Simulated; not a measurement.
**Sensitivity of the G0W0 gap of GaP (F-43m)**

Aim: change settings of a G0W0 run on GaP (F-43m) and see what moves.

Method: G0W0 on PBE, plane waves, norm-conserving pseudopotentials.

### 1. Set-up

Symmetry: F-43m, No. 216, cubic system. Conventional cell: a = 5.451 Å, b = 5.451 Å, c = 5.451 Å, α = 90.00°, β = 90.00°, γ = 90.00°. Nearest to Ga lie 4 P at 2.36 Å. Nearest to P lie 4 Ga at 2.36 Å. Farther neighbours are not listed.

The cell and positions come from the Crystallography Open Database and are kept as given unless a step says otherwise.

### 2. The base run: 6×6×6 mesh, 91 empty bands, screening to 100 eV, norm-conserving files

Now the one-shot GW correction: screening in the RPA, then the self-energy of the levels asked for. This step takes norm-conserving files.

input.yaml

```yaml
crystal:
  lattice:
    - [0.0, 2.72525, 2.72525]
    - [2.72525, 0.0, 2.72525]
    - [2.72525, 2.72525, 0.0]
  atoms:
    - { symbol: Ga, position: [0.0, 0.0, 0.0] }
    - { symbol: P, position: [0.25, 0.25, 0.25] }
kpoints:
  mp_grid: { grid: [6, 6, 6] }
hamiltonian:
  xc: pbe
  pseudopotentials: { kind: nc }
scf:
  occupations: { method: fixed }
gw:
  n_empty_bands: 91
  ecut_chi: 100
  qp_bands: [v2, c2]
  qp_kpoints: band_edges
  screening: { model: contour_deformation }
```

The run is started by

```console
$ dft run input.yaml --threads 3 --pin off --max-ram 92160MiB --backend cuda --events-out ev --progress --plain --runs-dir out --devices 1 --max-vram 13GiB
```

Numbers of over 12 decimals in the logs are rounded to 6 here.

The log of the run:

```text
GPUs: using 1 of 1 available (devices: 1).
Engine: dft, x86_64-unknown-linux-gnu
Pseudopotentials: kind: nc
Pseudopotential: Ga, nc, valence charge 13, recommended cutoff 1088.45545 eV (normal), Ga.nc.paw
Pseudopotential: P, nc, valence charge 5, recommended cutoff 598.650497 eV (normal), P.nc.paw
Functional definition: PBE
  parameter kappa = 0.804
  parameter beta = 0.066725
  exchange = pbe_x(kappa = kappa, mu = beta*pi^2/3)
  correlation = pbe_c(beta = beta)
device memory: the entry about to start is reckoned to put 0.8 GiB on a device that reports 64.0 GiB free (of which the cap on the GPU budget leaves the run 13.0 GiB)
GPU FFT provider: cuFFT
GPU libraries: cuBLAS 13.8.2, cuFFT 12.4.0, cuSOLVER 12.3.4
Crystal: 2 atoms, lattice volume = 40.481 Å³
Basis set: ecut = 1088.45545 eV, 3287 PW (Γ)
Bands: 13, of which v1, the nominal top of the filled ones, is band 9 counted from 1 (8 counted from 0)
Symmetry: 24 space group operations
Space group: F-43m (ITA 216), of the structure as read, at distance tolerance 3.4e-5 Å
k-points: 16 of 216 (time reversal used)
Non-local potential: Ga, projectors of the file, l = 0: 2, l = 1: 2, l = 2: 2
Non-local potential: P, projectors of the file, l = 0: 2, l = 1: 2, l = 2: 2
Initial density: superposition of atomic densities (chi_scale 0.1, normalization cell, long waves kept (reshape's long-wave potential 0.00 eV rms))
Initial wavefunctions: pseudopotential atomic-orbital guess
GPU buffer pool allocated for 91125 grid points (all kernels)
GPU transforms: local potential and band sums: pruned to the plane-wave sphere, on 45×45×45
Functional: x = pbe(κ = 0.804, μ = 0.219515), c = pbe(β = 0.066725)
SCF iter   1: F=—  HF=-2270.341466 eV  |F-HF|=—  |Δ(HF+E_count)|=         —  Δρ=3.85e-2  dr2=6.60e-1  ethr=3.10e-3  ⟨swp⟩=5.1  Hψ=1118  notcnv=0  defer=26
preconditioner: auto → none  [insulator: Δε(μ)=1.920 eV  Ē_g=15.355 eV  n_scr=14 (ndim 8)  ℏωp=24.8 eV  f_vac=0.000  ε∞_Penn≈3.6]
SCF iter   2: F=—  HF=-2270.203363 eV  |F-HF|=—  |Δ(HF+E_count)|=   1.38e-1  Δρ=1.74e-2  dr2=8.50e-2  ethr=3.10e-3  ⟨swp⟩=2.9  Hψ=413  notcnv=0  defer=27
SCF iter   3: F=—  HF=-2270.197975 eV  |F-HF|=—  |Δ(HF+E_count)|=   5.39e-3  Δρ=5.32e-3  dr2=9.05e-3  ethr=4.72e-4  ⟨swp⟩=2.5  Hψ=286  notcnv=0  defer=27
SCF iter   4: F=—  HF=-2270.197673 eV  |F-HF|=—  |Δ(HF+E_count)|=   3.02e-4  Δρ=7.03e-4  dr2=8.29e-5  ethr=5.03e-5  ⟨swp⟩=2.1  Hψ=290  notcnv=0  defer=27
SCF iter   5: F=—  HF=-2270.197768 eV  |F-HF|=—  |Δ(HF+E_count)|=   9.57e-5  Δρ=1.61e-4  dr2=4.00e-6  ethr=4.61e-7  ⟨swp⟩=2.3  Hψ=381  notcnv=0  defer=27
SCF iter   6: F=—  HF=-2270.197771 eV  |F-HF|=—  |Δ(HF+E_count)|=   2.69e-6  Δρ=8.58e-5  dr2=1.24e-6  ethr=2.22e-8  ⟨swp⟩=2.0  Hψ=352  notcnv=0  defer=28
[...]
Fermi energy:    7.619005 eV
--- Per-component energies (eV) ---
  E_band       = -49.022596
  E_kinetic    = 1775.433358
  E_local      = -2030.490117  (includes V_loc(G=0)·N_el)
  E_nonlocal   = -787.098505
  E_hartree    = 710.848521
  E_xc         = -626.246083
  E_vxc        = -428.566320  (∫ρ·V_xc dr)
  E_ewald      = -1312.644944
  E_smearing   = -0.000000  (= −TS)
  E_closure    = 0.000000  (closes the sum)
  Σ components = -2270.197770   (vs F -2270.197770, Δ=0.00e0)
--- Band table (eV; the first three rows and the last of 16) ---
  k-point 0: bands = [... 5 lower, -4.8746, 7.6190, 7.6190, 7.6190, 9.4338, 11.5056, 11.5056, 11.5056]
  k-point 1: bands = [... 5 lower, -4.5188, 5.2308, 7.2485, 7.2485, 10.0268, 12.0534, 12.0534, 12.6420]
  k-point 2: bands = [... 5 lower, -3.5725, 2.4113, 6.7129, 6.7129, 9.5132, 12.4300, 12.4300, 15.2117]
  k-point 15: bands = [... 5 lower, -1.8431, 1.0137, 4.2447, 4.3577, 11.0964, 11.2652, 15.1672, 15.1888]
--- G₀W₀: contour deformation, 6 samples at zero and on the imaginary axis and 2 off it, 216 q-points, 91 empty bands' worth ---
  eigenvalues of the whole cell's RPA ε∞ on this k-mesh (on a slab, of 1 + 4πα/V) = 12.1871, 12.1871, 12.1871; static W/v taken at q = 0 is 0.082054
  bands read: the sum over 100 bands ends inside a degenerate multiplet in 4 slots, whose members it reads at an even weight; the widest, k=0: bands 99 to 101 (counted from 1) at 2/3 each
  gw.qp_kpoints: band_edges: 9 of 16 stored k-points solved, in 1 pass; an edge of the gap read off the rows below is read off those points alone
    valence top: of the k-points left out ik 8 came nearest to being solved in a further pass, in band 9 (counted from 1, as in the quasiparticle table): it holds the edge there only if its correction is more favourable than any solved in that band by at least 0.512 eV; those differ by 0.120 eV
    conduction bottom: of the k-points left out ik 11 came nearest to being solved in a further pass, in band 10 (counted from 1, as in the quasiparticle table): it holds the edge there only if its correction is more favourable than any solved in that band by at least 0.855 eV; those differ by 0.457 eV
    ik  band        ε_KS         Σx   Σc(E_QP)       V_xc       Z   E_QP_lin       E_QP  E_QP is
     0     8      7.6190   -17.1435     1.3030   -15.3977  0.7658     7.1742     7.1762  root
     0     9      7.6190   -17.1435     1.3030   -15.3977  0.7658     7.1742     7.1762  root
     0    10      9.4338   -10.8336    -4.0234   -15.3007  0.7784     9.8796     9.8774  root
     0    11     11.5056    -7.4673    -4.2891   -12.0336  0.7730    11.7839    11.7828  root
     1     8      7.2485   -16.8221     1.3907   -14.9733  0.7644     6.7881     6.7904  root
     1     9      7.2485   -16.8221     1.3907   -14.9733  0.7644     6.7881     6.7904  root
     1    10     10.0268    -9.5169    -4.0514   -13.9404  0.7772    10.4006    10.3989  root
     1    11     12.0534    -7.5998    -4.4622   -12.3504  0.7658    12.3432    12.3419  root
[...]
12     8      4.9363   -15.9786     2.2695   -13.1463  0.7421     4.3674     4.3736  root
    12     9      4.9363   -15.9786     2.2695   -13.1463  0.7421     4.3674     4.3736  root
    12    10      9.2720    -6.9012    -3.7005   -10.5881  0.7927     9.2584     9.2584  root
    12    11      9.4419    -7.9336    -3.7985   -11.9070  0.7851     9.6171     9.6168  root
[key lines of the parts left out:]
SCF converged after 8 iterations
Free energy (F): -2270.197770 eV
```

Elapsed: 17 s, on 1 × NVIDIA H100 80GB HBM3 (shared by 6 runs) with 3 threads of AMD EPYC 7R13 (Zen 3), shared host; peak memory 1.1 GiB.

The column dr2 measures how far the density is from self-consistency, as an energy; F and HF (Harris–Foulkes) agree once it is small.

Numbers from this step:

```yaml
bands_summed: 100
rpa_eps_infinity_on_this_mesh_eigenvalues: 12.19, 12.19, 12.19
plane_waves_in_the_screening_matrix: 89
q_points_in_the_mesh: 216
g0w0_gap_on_the_mesh: 2.082 eV
k_of_the_valence_top: 0, 0, 0
k_of_the_conduction_bottom: 0, -0.5, -0.5
starting_gap_on_the_mesh: 1.653 eV
z_at_the_valence_top: 0.7658
z_at_the_conduction_bottom: 0.7927
least_direct_g0w0_gap_on_the_computed_points: 2.701 eV
```

The gap on the mesh goes from 1.65 eV to 2.08 eV, a correction of +0.43 eV. Between the two edge states, bare exchange in place of the xc potential would open the gap by 5.43 eV, and correlation takes back 5.00 eV.

### 3. Variant: static remainder

input.yaml, as its differences from that of step 2:

```diff
@@ -16,3 +16,3 @@
 gw:
-  n_empty_bands: 91
+  n_empty_bands: 42
   ecut_chi: 100
@@ -21 +21,2 @@
   screening: { model: contour_deformation }
+  static_remainder: true
```

The log of the run:

```text
Warning: gw takes pair_densities: pseudo, which can misplace gaps by tens of per cent, since gw.static_remainder lacks the terms of the atoms
GPUs: using 1 of 1 available (devices: 1).
[...]
GPU FFT provider: cuFFT
GPU libraries: cuBLAS 13.8.2, cuFFT 12.4.0, cuSOLVER 12.3.4
Crystal: 2 atoms, lattice volume = 40.481 Å³
Basis set: ecut = 1088.45545 eV, 3287 PW (Γ)
Bands: 13, of which v1, the nominal top of the filled ones, is band 9 counted from 1 (8 counted from 0)
[... 1 set-up line as in the run before ...]
[...]
k-points: 16 of 216 (time reversal used)
[...]
GPU buffer pool allocated for 91125 grid points (all kernels)
[...]
SCF iter   1: F=—  HF=-2270.341466 eV  |F-HF|=—  |Δ(HF+E_count)|=         —  Δρ=3.85e-2  dr2=6.60e-1  ethr=3.10e-3  ⟨swp⟩=5.1  Hψ=1118  notcnv=0  defer=26
[...]
SCF iter   8: F=-2270.197770 eV  HF=-2270.197770 eV  |F-HF|=1.67e-9  |Δ(HF+E_count)|=   7.77e-8  Δρ=3.30e-6  dr2=2.92e-9  ethr=5.56e-10  ⟨swp⟩=6.9  Hψ=1165  notcnv=0
SCF 1 converged in 8 iterations: F = -2270.197770 eV  dr2 = 2.92e-9
[...]
NSCF: frozen V_eff on 16 k-points, pencils in batches of 32, up to order 52
[...]
NSCF: frozen V_eff on 16 k-points
G₀W₀ screening: q 1/16
[... further progress lines ...]
[...]
SCF converged after 8 iterations
Free energy (F): -2270.197770 eV
[...]
Internal energy: -2270.197770 eV  (E = F + TS)
E sigma→0 (E₀):  -2270.197770 eV
Fermi energy:    7.619005 eV
[...]
--- Band table (eV; the first three rows and the last of 16) ---
  k-point 0: bands = [... 5 lower, -4.8746, 7.6190, 7.6190, 7.6190, 9.4338, 11.5056, 11.5056, 11.5056]
  k-point 1: bands = [... 5 lower, -4.5188, 5.2308, 7.2485, 7.2485, 10.0268, 12.0534, 12.0534, 12.6420]
  k-point 2: bands = [... 5 lower, -3.5725, 2.4113, 6.7129, 6.7129, 9.5132, 12.4300, 12.4300, 15.2117]
  k-point 15: bands = [... 5 lower, -1.8431, 1.0137, 4.2447, 4.3577, 11.0964, 11.2652, 15.1672, 15.1888]
[...]
static-remainder magnitude (band-truncation diagnostic): 0.7230 eV
[...]
0     8      7.6190   -14.4967     1.1161   -12.8213  0.7658     7.0562     7.0596  root
     0     9      7.6190   -14.4967     1.1161   -12.8213  0.7658     7.0562     7.0596  root
     0    10      9.4338    -8.2054    -4.1390   -12.3104  0.7768     9.3998     9.3998  root
     0    11     11.5056    -6.8929    -4.1044   -10.8706  0.7731    11.3792    11.3788  root
     1     8      7.2485   -14.4585     1.2660   -12.5841  0.7643     6.6358     6.6402  root
     1     9      7.2485   -14.4585     1.2660   -12.5841  0.7643     6.6358     6.6402  root
     1    10     10.0268    -7.6716    -4.0889   -11.7070  0.7763     9.9733     9.9732  root
     1    11     12.0534    -6.8029    -4.3255   -11.0373  0.7659    11.9624    11.9623  root
[...]
12     8      4.9363   -14.6570     2.3645   -11.5014  0.7414     4.1325     4.1452  root
    12     9      4.9363   -14.6570     2.3645   -11.5014  0.7414     4.1325     4.1452  root
    12    10      9.2720    -5.6541    -3.7594    -9.3818  0.7934     9.2403     9.2403  root
    12    11      9.4419    -6.5480    -3.9428   -10.5299  0.7854     9.4810     9.4810  root
```

Run time: 11 s. Hardware: 1 × NVIDIA H100 80GB HBM3 (shared by 6 runs) with 3 threads; peak memory 0.98 GiB; 10 s of CPU time.

Against the base:

```tsv
setting	base	variant
empty bands	91	42
static remainder	-	true
```

```tsv
quantity	variant	base
starting gap on the mesh	1.653	1.653
G0W0 gap on the mesh	2.181	2.082
least direct G0W0 gap on the computed points	2.340	2.701
Z at the valence top	0.766	0.766
Z at the conduction bottom	0.793	0.793
```

### 4. What came out

```json
{
  "base": "2.08 eV, 17 s",
  "static remainder": "2.18 eV, 11 s"
}
```

In words: Static remainder: the gap moves by +0.10 eV; such settings are too crude to quote. The variant differs from the base in empty bands and static remainder together, so the change can't be laid to one of them. This option needs pseudo pair densities, which the log warns can misplace gaps. All runs here use a coarse mesh and modest cutoffs; they test settings and are not final values. The many-body steps are scalar-relativistic: spin-orbit coupling is not in them.

[Paths, hosts, dates, memory and timing lines, banners, echoed tables and standing remarks are left out of the program output.]

[Logs are printed without paths, hosts, clocks, repeated set-up lines and the standing remarks that a program may print on its own settings, such as how far it seeks lower states.]

[Runs of the session that timed out or met a known fault of the program may be left out.]

[Cells called generated may have been cut or substituted from an entry of the Crystallography Open Database or the Materials Project.]

[Hosts, paths, dates, database ids (printed as entryN), source tags and the programs' standing remarks are cut or masked in the printed files.]
